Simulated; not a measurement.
# Deformation potentials of Cs2CoAgF6 (Fm-3m) by GW, part 3 of 3

Aim: how the gap of Cs2CoAgF6 (Fm-3m) follows strain, by a semilocal functional, a hybrid and G0W0.

A semilocal functional, HSE06 and G0W0, plane waves, PAW. Known limits of the many-body steps: not at the basis limit; no spin polarisation; d shell near the gap, gap tends to lie low; d states lean on the start; no spin-orbit coupling; coarse k mesh.

So far. Step 21 (Biaxial in xy -1.5 %: G0W0): The gap on the mesh goes from 0.85 eV to 2.90 eV, a correction of +2.05 eV. Between the two edge states, bare exchange in place of the xc potential would open the gap by 17.02 eV, and correlation takes back 14.97 eV. Step 22 (Biaxial in xy -1.5 %: HSE06): The gap stands +3.31 eV against PBE, and the valence top moves to (0.500, 0.500, 0.500).

In doubt: one-shot GW on d or f shells is unsure (steps 5, 9, 13, 17, 21, 25), so the values of those runs are not to be relied on.

## 24. Uniaxial along x +2.0 %: PBE

File input.yaml:

```yaml
crystal:
  lattice:
    - [0.0, 4.4729692616, 4.4729692616]
    - [4.5624286468, 0.0, 4.4729692616]
    - [4.5624286468, 4.4729692616, 0.0]
  atoms:
    - { symbol: Cs, position: [0.25, 0.25, 0.25] }
    - { symbol: Cs, position: [0.75, 0.75, 0.75] }
    - { symbol: Co, position: [0.0, 0.0, 0.0] }
    - { symbol: Ag, position: [0.5, 0.5, 0.5] }
    - { symbol: F, position: [0.2132454337, 0.2132454337, 0.7867545663] }
    - { symbol: F, position: [0.2084231761, 0.7915768239, 0.7915768239] }
    - { symbol: F, position: [0.7867545663, 0.7867545663, 0.2132454337] }
    - { symbol: F, position: [0.2132454337, 0.7867545663, 0.2132454337] }
    - { symbol: F, position: [0.7867545663, 0.2132454337, 0.7867545663] }
    - { symbol: F, position: [0.7915768239, 0.2084231761, 0.2084231761] }
kpoints:
  mp_grid: { grid: [4, 4, 4] }
  band_path:
    path:
      - [0.0, 0.0, 0.0]
      - [0.5, 0.0, 0.5]
      - [0.625, 0.25, 0.625]
      - [0.375, 0.375, 0.75]
      - [0.5, 0.5, 0.5]
      - [0.5, 0.25, 0.75]
    npoints: 1
hamiltonian:
  xc: pbe
  pseudopotentials: { kind: paw, paw: { folder: soft_1 } }
scf:
  occupations: { method: fermi_dirac, width: 0.02 }
  n_extra_bands: 7
output:
  eigenvalues: true
  forces: true
  stress: true
  write_density: true
  write_potential: true
  elf: true
  volumetric_format: npy
```

Started as:

```bash
$ dft run input.yaml --threads 2 --pin off --max-ram 92160MiB --backend cuda --events-out ev --progress --plain --runs-dir out --devices 1 --max-vram 13GiB
```

Wall time 9.4 s (1 × NVIDIA H100 80GB HBM3 (shared by 6 runs) with 2 threads of AMD EPYC 7R13 (Zen 3), shared host); peak memory 1 GiB.

Numbers from this step:

* pressure: -2.024 GPa
* gap: 0.7995 eV
* valence top at: Γ
* conduction bottom at: X
* least direct gap: 0.8212 eV

The gap is indirect, with the least direct gap 0.02 eV higher.

## 25. Uniaxial along x +2.0 %: G0W0

This step: G0W0 on PBE, plane waves, PAW; PAW set soft_1.

input.yaml, the sections that differ from step 24:

```yaml
kpoints:
  mp_grid: { grid: [2, 2, 2] }
scf:
  occupations: { method: fixed }
gw:
  n_empty_bands: 673
  ecut_chi: 140
  qp_bands: [v3, c3]
  qp_kpoints: band_edges
  screening: { model: contour_deformation }
# crystal, hamiltonian: as in step 24
# output: removed
```

Wall time 19 s (1 × NVIDIA H100 80GB HBM3 (shared by 6 runs) with 2 threads); peak memory 1.7 GiB; 22 s of CPU time.

Numbers from this step:

| Item | Value |
| --- | --- |
| bands summed | 721 |
| RPA ε∞ on this mesh (eigenvalues) | 3.002, 3.111, 3.111 |
| plane waves in the screening matrix | 685 |
| G0W0 gap on the mesh | 2.971 eV |
| k of the valence top | 0, -0.5, -0.5 |
| k of the conduction bottom | -0.5, 0, -0.5 |
| starting gap on the mesh | 0.8026 eV |
| least direct G0W0 gap on the computed points | 2.972 eV |

The gap on the mesh goes from 0.80 eV to 2.97 eV, a correction of +2.17 eV, though a band edge has moved to another state.

## 26. Uniaxial along x +2.0 %: HSE06

This step: DFT, HSE06, plane waves, PAW; PAW set soft_1.

Edit input.yaml of step 25 so:

```diff
@@ -17,5 +17,14 @@
 kpoints:
-  mp_grid: { grid: [2, 2, 2] }
+  mp_grid: { grid: [4, 4, 4] }
+  band_path:
+    path:
+      - [0.0, 0.0, 0.0]
+      - [0.5, 0.0, 0.5]
+      - [0.625, 0.25, 0.625]
+      - [0.375, 0.375, 0.75]
+      - [0.5, 0.5, 0.5]
+      - [0.5, 0.25, 0.75]
+    npoints: 1
 hamiltonian:
-  xc: pbe
+  xc: hse06
   pseudopotentials: { kind: paw, paw: { folder: soft_1 } }
@@ -23,7 +32,4 @@
   occupations: { method: fixed }
-gw:
-  n_empty_bands: 673
-  ecut_chi: 140
-  qp_bands: [v3, c3]
-  qp_kpoints: band_edges
-  screening: { model: contour_deformation }
+  n_extra_bands: 7
+output:
+  eigenvalues: true
```

Wall time 61 s (1 × NVIDIA H100 80GB HBM3 (shared by 6 runs) with 2 threads); peak memory 1.5 GiB.

Numbers from this step:

- gap: 4.378 eV
- valence top at: L
- conduction bottom at: X
- least direct gap: 4.558 eV

The gap stands +3.58 eV against PBE, and the valence top moves to (0.500, 0.500, 0.500).

## 27. Gaps under strain

Gaps in eV; G0W0 is the start's gap plus the shift on one mesh and one count of bands for all cells.

| strain | PBE | G0W0@PBE | HSE06 | change, PBE | change, G0W0@PBE | change, HSE06 |
| --- | --- | --- | --- | --- | --- | --- |
| unstrained | 0.84 | 2.97 | 4.37 | - | - | - |
| hydrostatic -4.0 % | 0.93 | 2.71 | 3.82 | +0.092 | −0.260 | −0.549 |
| hydrostatic -3.0 % | 0.91 | 2.78 | 3.95 | +0.070 | −0.192 | −0.421 |
| uniaxial along z -1.0 % | 0.83 | 2.94 | 4.28 | −0.008 | −0.032 | −0.093 |
| biaxial in xy -1.5 % | 0.85 | 2.90 | 4.16 | +0.011 | −0.069 | −0.214 |
| uniaxial along x +2.0 % | 0.80 | 2.97 | 4.38 | −0.038 | +0.001 | +0.007 |

## 28. Results

```json
{
 "unstrained": "PBE 0.84, G0W0@PBE 2.97, HSE06 4.37 eV",
 "hydrostatic -4.0 %": "PBE 0.93, G0W0@PBE 2.71, HSE06 3.82 eV",
 "hydrostatic -3.0 %": "PBE 0.91, G0W0@PBE 2.78, HSE06 3.95 eV",
 "uniaxial along z -1.0 %": "PBE 0.83, G0W0@PBE 2.94, HSE06 4.28 eV",
 "biaxial in xy -1.5 %": "PBE 0.85, G0W0@PBE 2.90, HSE06 4.16 eV",
 "uniaxial along x +2.0 %": "PBE 0.80, G0W0@PBE 2.97, HSE06 4.38 eV"
}
```

**Reading.** Hydrostatic -4.0 %: the G0W0@PBE gap changes by −0.26 eV. Hydrostatic -3.0 %: the G0W0@PBE gap changes by −0.19 eV. Uniaxial along z -1.0 %: the G0W0@PBE gap changes by −0.03 eV. Biaxial in xy -1.5 %: the G0W0@PBE gap changes by −0.07 eV. The slope for hydrostatic strain is +0.065 eV for each per cent, between hydrostatic -4.0 % and unstrained. The slope for biaxial xy strain is +0.046 eV for each per cent, between biaxial in xy -1.5 % and unstrained. PBE misses the unstrained G0W0@PBE gap by −2.13 eV but its changes by 0.353 eV at most. HSE06 misses the unstrained G0W0@PBE gap by +1.40 eV but its changes by 0.289 eV at most. Levels are read on the mesh, at the zone's corners and at the band edges found on the unstrained path, so a valley that moves off them is missed. The count of screening plane waves jumps between cells, which leaves noise of a few hundredths of an eV in G0W0. The 2×2×2 mesh is coarse for this cell (its supercell is 13 Å along the shortest edge). The RPA ε∞ on it, from the PBE start, is 3.17; such meshes misread the long-range screening, most where the gap is narrow. The runs have no spin polarisation. For a closed low-spin shell that is the natural state; where a d or f shell is open it is a constraint, and the gap is then not the crystal's own. A d shell, filled or nearly so, lies near the gap. One-shot GW converges very slowly in bands there, not always from below, and on a semilocal start the gap tends to come out low; starts rich in exact exchange can overshoot instead. With d states at the gap, one-shot GW leans hard on its start. The many-body steps are scalar-relativistic: spin-orbit coupling is not in them. The program marks a band-edge row as in doubt, so the gap is less sure than its digits.

[Paths, hosts, dates, memory and timing lines, banners, echoed tables and standing remarks are left out of the program output.]

[Logs are printed without paths, hosts, clocks, repeated set-up lines and the standing remarks that a program may print on its own settings, such as how far it seeks lower states.]

[Runs of the session that timed out or met a known fault of the program may be left out.]

[Cells called generated may have been cut or substituted from an entry of the Crystallography Open Database or the Materials Project.]

[Hosts, paths, dates, database ids (printed as entryN), source tags and the programs' standing remarks are cut or masked in the printed files.]
